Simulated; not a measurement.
# Ba3V2O8 (R-3m):N_O, thermodynamic levels from a 52-atom cell

Wanted: the transition levels of a substitutional impurity in Ba3V2O8 (R-3m), from a cell of 52 host atoms with 1 O taken out and 1 N put in.

Calculated with an electronic-structure code; place-levels on PBEsol runs: charge-transition levels and formation energies with image-charge correction and potential alignment at the atomic sites.

## (1) The starting structure

The cell holds 52 atoms: 12 Ba, 8 V, 31 O and 1 N. Its edges and angles: a = 11.473 Å, b = 11.473 Å, c = 7.792 Å, α = 68.4°, β = 68.4°, γ = 60.0°. It derives from Ba3V2O8 (space group R-3m). Nearest the centre at fractional (0.380, 0.636, 0.696): N22 at 0.00 Å, V17 at 1.72 Å, Ba42 at 2.73 Å, Ba41 at 2.78 Å, O19 at 2.79 Å, O23 at 2.80 Å, O21 at 2.80 Å, Ba1 at 2.93 Å.

Known beforehand: the electronic dielectric constant, (4.01, 4.01, 4.07), and the static one, (36.75, 36.75, 11.05), computed on the host (DFPT, PBEsol).

The cell's shortest repeat is 7.8 Å.

## (2) Charge states

A transition level is the Fermi level at which two charge states cost the same, so each charge needs its own total energy, at its own relaxed structure.

The atoms start from small random displacements. Forces are taken at the zone centre alone. The cell holds 1 electron more than the neutral one, with a uniform background that keeps it neutral on the whole.

One of the inputs; charge, spin and start change from state to state.

File qm1.relax/input.yaml:

```yaml
crystal:
  lattice:
    - [-5.73636774, 9.93568037, 0.0]
    - [-11.47273548, 0.0, 0.0]
    - [-2.86818387, 1.65594673, 7.05283613]
  atoms:
    - { symbol: Ba, position: [0.39751789, 0.39751789, 0.61489268] }
    - { symbol: Ba, position: [0.10248211, 0.10248211, 0.38510732] }
    - { symbol: Ba, position: [0.0, 0.0, 0.0] }
    - { symbol: V, position: [0.20357983, 0.20357983, 0.77852102] }
    - { symbol: V, position: [0.29642017, 0.29642017, 0.22147898] }
    - { symbol: O, position: [0.16346108, 0.16346108, 0.01923353] }
    - { symbol: O, position: [0.33653892, 0.33653892, 0.98076647] }
    - { symbol: O, position: [0.13603319, 0.37974176, 0.6963837] }
    - { symbol: O, position: [0.37974176, 0.13603319, 0.6963837] }
    - { symbol: O, position: [0.13603319, 0.13603319, 0.6963837] }
    - { symbol: O, position: [0.36396681, 0.12025824, 0.3036163] }
    - { symbol: O, position: [0.36396681, 0.36396681, 0.3036163] }
    - { symbol: O, position: [0.12025824, 0.36396681, 0.3036163] }
    - { symbol: Ba, position: [0.39751789, 0.89751789, 0.61489268] }
    - { symbol: Ba, position: [0.10248211, 0.60248211, 0.38510732] }
    - { symbol: Ba, position: [0.0, 0.5, 0.0] }
    - { symbol: V, position: [0.20357983, 0.70357983, 0.77852102] }
    - { symbol: V, position: [0.29642017, 0.79642017, 0.22147898] }
    - { symbol: O, position: [0.16346108, 0.66346108, 0.01923353] }
    - { symbol: O, position: [0.33653892, 0.83653892, 0.98076647] }
    - { symbol: O, position: [0.13603319, 0.87974176, 0.6963837] }
    - { symbol: "N", position: [0.37974176, 0.63603319, 0.6963837] }
    - { symbol: O, position: [0.13603319, 0.63603319, 0.6963837] }
    - { symbol: O, position: [0.36396681, 0.62025824, 0.3036163] }
    - { symbol: O, position: [0.36396681, 0.86396681, 0.3036163] }
    - { symbol: O, position: [0.12025824, 0.86396681, 0.3036163] }
    - { symbol: Ba, position: [0.89751789, 0.39751789, 0.61489268] }
    - { symbol: Ba, position: [0.60248211, 0.10248211, 0.38510732] }
    - { symbol: Ba, position: [0.5, 0.0, 0.0] }
    - { symbol: V, position: [0.70357983, 0.20357983, 0.77852102] }
    - { symbol: V, position: [0.79642017, 0.29642017, 0.22147898] }
    - { symbol: O, position: [0.66346108, 0.16346108, 0.01923353] }
    - { symbol: O, position: [0.83653892, 0.33653892, 0.98076647] }
    - { symbol: O, position: [0.63603319, 0.37974176, 0.6963837] }
    - { symbol: O, position: [0.87974176, 0.13603319, 0.6963837] }
    - { symbol: O, position: [0.63603319, 0.13603319, 0.6963837] }
    - { symbol: O, position: [0.86396681, 0.12025824, 0.3036163] }
    - { symbol: O, position: [0.86396681, 0.36396681, 0.3036163] }
    - { symbol: O, position: [0.62025824, 0.36396681, 0.3036163] }
    - { symbol: Ba, position: [0.89751789, 0.89751789, 0.61489268] }
    - { symbol: Ba, position: [0.60248211, 0.60248211, 0.38510732] }
    - { symbol: Ba, position: [0.5, 0.5, 0.0] }
    - { symbol: V, position: [0.70357983, 0.70357983, 0.77852102] }
    - { symbol: V, position: [0.79642017, 0.79642017, 0.22147898] }
    - { symbol: O, position: [0.66346108, 0.66346108, 0.01923353] }
    - { symbol: O, position: [0.83653892, 0.83653892, 0.98076647] }
    - { symbol: O, position: [0.63603319, 0.87974176, 0.6963837] }
    - { symbol: O, position: [0.87974176, 0.63603319, 0.6963837] }
    - { symbol: O, position: [0.63603319, 0.63603319, 0.6963837] }
    - { symbol: O, position: [0.86396681, 0.62025824, 0.3036163] }
    - { symbol: O, position: [0.86396681, 0.86396681, 0.3036163] }
    - { symbol: O, position: [0.62025824, 0.86396681, 0.3036163] }
  host:
    repeats: [2, 2, 1]
    atoms:
      - { symbol: Ba, position: [0.79503577, 0.79503577, 0.61489268] }
      - { symbol: Ba, position: [0.20496423, 0.20496423, 0.38510732] }
      # ... 11 more atoms of the perfect host
total_charge: -1
basis:
  ecutwfc: 420
  xc_grid: 2
hamiltonian:
  xc: pbesol
kpoints:
  mp_grid: { grid: [1, 1, 1] }
scf:
  occupations: { method: fixed }
  max_iter: 100
output:
  forces: true
  charged_corrections:
    epsilon: [4.01, 4.01, 4.07]
    static_epsilon: [36.75, 36.75, 11.05]
    defect_position: [0.378549, 0.636607, 0.696472]
relax:
  f_tol: 0.03
  max_steps: 80
  random_displacement: { seed: 309 }
checkpoint:
  write: "../qm1.relax.run"
  compress: false
  write_wavefunctions: true
  write_every: 100000
```

Launch:

```bash
> dft run input.yaml --threads 4 --pin off --max-ram 6594MiB --backend cpu --events-out ev --progress --plain --runs-dir out
```

The relaxed structure is kept and the sampling changed to a 2×2×2 shifted mesh.

The run of this state that the levels use, under PBEsol:

File qm1.point/input.yaml:

```yaml
crystal:
  checkpoint: "../qm1.relax.run"
  host: checkpoint
total_charge: -1
basis:
  ecutwfc: 420
  xc_grid: 2
hamiltonian:
  xc: pbesol
kpoints:
  mp_grid: { grid: [2, 2, 2], shift: [0.5, 0.5, 0.5] }
scf:
  occupations: { method: fermi_dirac, width: 0.01 }
  max_iter: 100
output:
  forces: true
  eigenvalues: true
  charged_corrections:
    epsilon: [4.01, 4.01, 4.07]
    static_epsilon: [36.75, 36.75, 11.05]
    defect_position: [0.378549, 0.636607, 0.696472]
  eigenstates: { localisation: true }
  populations: true
  band_densities: [{ bands: [v1, v1] }, { bands: [c1, c1] }]
  write_density: true
  write_potential: true
  volumetric_format: npy
  elf: true
checkpoint:
  read: "../qm1.relax.run"
  write: "../qm1.point.run"
  compress: false
  write_wavefunctions: false
  write_every: 100000
```

Relaxations under PBEsol at the zone centre alone; times on 4 threads of Arm Neoverse V1, shared host:

```
charge  moment (μB)  occupations    outcome  steps  largest displacement against the far atoms (Å)     time
    −1            0        fixed  converged      9                                            0.18     49 s
     0            1        fixed  converged      8                                            0.10  1.9 min
```

Single points under PBEsol at a 2×2×2 shifted mesh; times on 4 threads of Arm Neoverse V1, shared host:

```
charge  moment (μB)  occupations    outcome     time
    −1            0  fermi-dirac  converged     66 s
     0            1  fermi-dirac  converged  3.1 min
```

Distances (Å) from N22 to the nearest atoms after relaxation with PBEsol:

```
charge  moment (μB)      1.       2.       3.      4.      5.       6.
    −1            0  V 1.69  Ba 2.68  Ba 2.75  O 2.79  O 2.80   O 2.80
     0            1  V 1.77  Ba 2.79   O 2.80  O 2.82  O 2.83  Ba 2.84
```

## (3) Levels against the band edges, PBEsol

A charged cell interacts with its images and the background, and its potential has another zero than the host's. place-levels removes the first by a point-charge model, screened by the static dielectric constant since the ions have relaxed around the charge, and the second by comparing potentials at atoms far from the defect.

The host is a run of the defect-free crystal in the same cutoffs, grids and k-points, so that basis and sampling errors cancel in part in the differences. The host is run in a cell of 13 atoms on a matching mesh. Its band edges are searched through the zone by a band path, so the gap is smaller than, or equal to, that on the mesh. Chemical potentials are energies per atom of O (O2 molecule) and N (N2 molecule), run with the same functional and cutoff.

File levels.point.yaml:

```yaml
host:
  run: host.point.run
states: [qm1.point.run, q0_M1.point.run]
geometry_from:
  qm1.point.run: qm1.relax.run
  q0_M1.point.run: q0_M1.relax.run
  host.point.run: host.relax.run
chemical_potentials:
  O:
    energy: -558.282649
    dataset: "<sha256 of the dataset>"
  "N":
    energy: -378.471758
    dataset: "<sha256 of the dataset>"
```

Launch:

```bash
> dft place-levels levels.point.yaml -- --threads 4 --pin off --max-ram 6594MiB
```

Numbers of over 12 decimals in the logs are rounded to 6 here.

The log of the run:

```text
(0/-1) 1.188 eV above the valence edge, 2.562 eV under the conduction edge
formation energy of charge 0: +5.303 eV with the Fermi level at the valence edge
formation energy of charge -1: +6.491 eV with the Fermi level at the valence edge
  edges by pbesol, gap 3.750 eV; the host is sampled to repeats of 22.50 Å
  the defect's cells are sampled to repeats of 22.50 Å, like sampling
  charge 0: +0.000 eV for its dipole among its images, +0.000 omitted
  charge -1: -111258.7686 eV with its correction of +0.114 eV, at epsilon [36.75, 36.75, 11.05], aligned at sites: -0.0253 eV, mean over 36 atomic sites at or beyond 3.90 Å from the host's site at [0.3786, 0.6353, 0.6960] by the defect at [0.3785, 0.6366, [...]
  of states[1] (q0_M1.point.run): its displacements don't fall off away from the defect: farther atoms stand 0.016 Å off the host's places. [...]
  of states[0] (qm1.point.run): how wide its charge is, is not read beside other atoms or cores, and a band state would take no correction. [...]
```

Run time: 0.15 s. Hardware: 4 threads of Arm Neoverse V1, shared host.

Levels between the charges placed, in eV above the valence top:

```
        gap (eV)  (0/−1)
PBEsol      3.75    1.19
```

Corrections by state:

```
charge  moment (μB)  image terms and alignment (eV)  band filling (eV)                                  ε used  over the lowest of its charge, as the program ranks them, band filling apart (eV)
     0          1.0                           0.000                  -                                       -                                                                              0.000
    −1          0.0                           0.114                  -  principal values (11.05, 36.75, 36.75)                                                                              0.000
```

From the program's caveats on the states, each cut to its opening words:

- charge 0 (1 μB): its displacements don't fall off away from the defect: farther atoms stand 0.016 Å off the host's places
- charge −1: how wide its charge is, is not read beside other atoms or cores, and a band state would take no correction
- charge −1: its displacements don't fall off away from the defect: farther atoms stand 0.029 Å off the host's places

Chemical potentials of the elements' reference phases, run alike. Formation energies (elemental references), with the Fermi level at the valence top and at the conduction bottom (gap 3.75 eV):

```
charge  at valence top (eV)  at conduction bottom (eV)  correction included (eV)
     0                 5.30                       5.30                      0.00
    −1                 6.49                       2.74                      0.11
```

Fermi level (eV), lowest formation energy (eV) and a bar from the least value:
```
     0.00       5.30 ##############################
     0.34       5.30 ##############################
     0.68       5.30 ##############################
     1.02       5.30 ##############################
     1.36       5.13 ############################
     1.70       4.79 ########################
     2.05       4.44 ####################
     2.39       4.10 ################
     2.73       3.76 ############
     3.07       3.42 ########
     3.41       3.08 ####
     3.75       2.74
```

Transition levels lie at 1.19 eV (0/−1) above the valence top.

## (4) The same at the relaxations' own k-points

The relaxations' own energies give the levels at their sampling, for comparison.

levels.relax_mesh.yaml is levels.point.yaml with these lines changed:

```diff
-  run: host.point.run
-states: [qm1.point.run, q0_M1.point.run]
-geometry_from:
-  qm1.point.run: qm1.relax.run
-  q0_M1.point.run: q0_M1.relax.run
-  host.point.run: host.relax.run
+  run: host.relax.run
+states: [qm1.relax.run, q0_M1.relax.run]
```

Launch:

```bash
> dft place-levels levels.relax_mesh.yaml -- --threads 4 --pin off --max-ram 6594MiB
```

The log of the run:

```text
(0/-1) 1.187 eV above the valence edge, 2.578 eV under the conduction edge
formation energy of charge 0: +5.321 eV with the Fermi level at the valence edge
formation energy of charge -1: +6.509 eV with the Fermi level at the valence edge
  edges by pbesol, gap 3.765 eV; the host is sampled to repeats of 7.79 Å
[... the lines on each state left out ...]
```

It took 0.08 s on 4 threads of Arm Neoverse V1, shared host.

Levels between neighbouring charges, in eV above the valence top:

```
                       gap (eV)  (0/−1)
the zone centre alone      3.76    1.19
 a 2×2×2 shifted mesh      3.75    1.19
```

Going from the zone centre alone to a 2×2×2 shifted mesh moves the levels that carry no band-filling term by up to 0.00 eV and formation energies against the elements by up to 0.02 eV.

## (5) A changed set-up

In this try the input is made faulty on purpose, to show what that does.

A choice is tested by changing it alone.

levels.try1.yaml is levels.point.yaml with these lines changed:

```diff
+epsilon: [4.01, 4.01, 4.07]
+static_epsilon: [4.01, 4.01, 4.07]
```

Launch:

```bash
> dft place-levels levels.try1.yaml -- --threads 4 --pin off --max-ram 6594MiB
```

The log of the run:

```text
(0/-1) 1.463 eV above the valence edge, 2.287 eV under the conduction edge
formation energy of charge 0: +5.303 eV with the Fermi level at the valence edge
formation energy of charge -1: +6.766 eV with the Fermi level at the valence edge
  edges by pbesol, gap 3.750 eV; the host is sampled to repeats of 22.50 Å
[... the lines on each state left out ...]
```

Run time: 0.15 s. Hardware: 4 threads of Arm Neoverse V1, shared host.

The change: the electronic dielectric constant for relaxed ions.

Levels in eV above the valence top; the changed ones are not the defect's:

```
           gap (eV)  (0/−1)
  changed      3.75    1.46
as set up      3.75    1.19
```

The largest shift is 0.27 eV.

## (6) Results

```yaml
gap_of_the_host: 3.75 eV (PBEsol)
level_0_minus_1: 1.19 eV above the valence top
lowest_of_the_charges_placed_just_above_the_valence_top_0p02_ev: 0
lowest_of_the_charges_placed_just_below_the_conduction_bottom_0p02_ev: −1
lowest_formation_energy_at_mid_gap_of_the_charges_run_elemental_references: 4.62 eV
```

In words: Of the charges placed (−1 and 0), the lowest changes at 1.19 eV (0/−1) above the valence top, in a gap of 3.75 eV. Charges above 0 and below −1 were not placed, so these runs say nothing of levels that involve them. States placed: 0 at 1 μB; −1 at 0 μB. Other spin states or structures, where not listed, weren't placed. N is taken at its element; compounds, which aren't counted here, bound the chemical potentials and would shift these formation energies. Going from the zone centre alone to a 2×2×2 shifted mesh moves the levels that carry no band-filling term by up to 0.00 eV and formation energies against the elements by up to 0.02 eV. Keep in mind: the images are only 7.8 Å apart; PBEsol makes the gap too small and tends to spread out bound carriers; where a gas molecule sets a chemical potential or the host's formation energy, its binding is uncorrected; spin–orbit coupling, which can matter with heavy atoms, is left out; force components of up to 0.12 eV/Å remain in a run at the final settings.

[Logs are printed without paths, hosts, clocks, repeated set-up lines and the standing remarks that a program may print on its own settings, such as how far it seeks lower states.]

[Hosts, paths, dates, database ids (printed as entryN), source tags and the programs' standing remarks are cut or masked in the printed files.]

[Where a table of states has a column of steps, it counts the stored structures, which are thinned; the runs took as many ionic steps or more.]

[A defect's name tells the site on which it was built; relaxed atoms can leave that site.]

[For some hosts the program warned that the k-mesh of the response run may be too coarse for force constants and the static dielectric constant; such warnings are not shown here.]
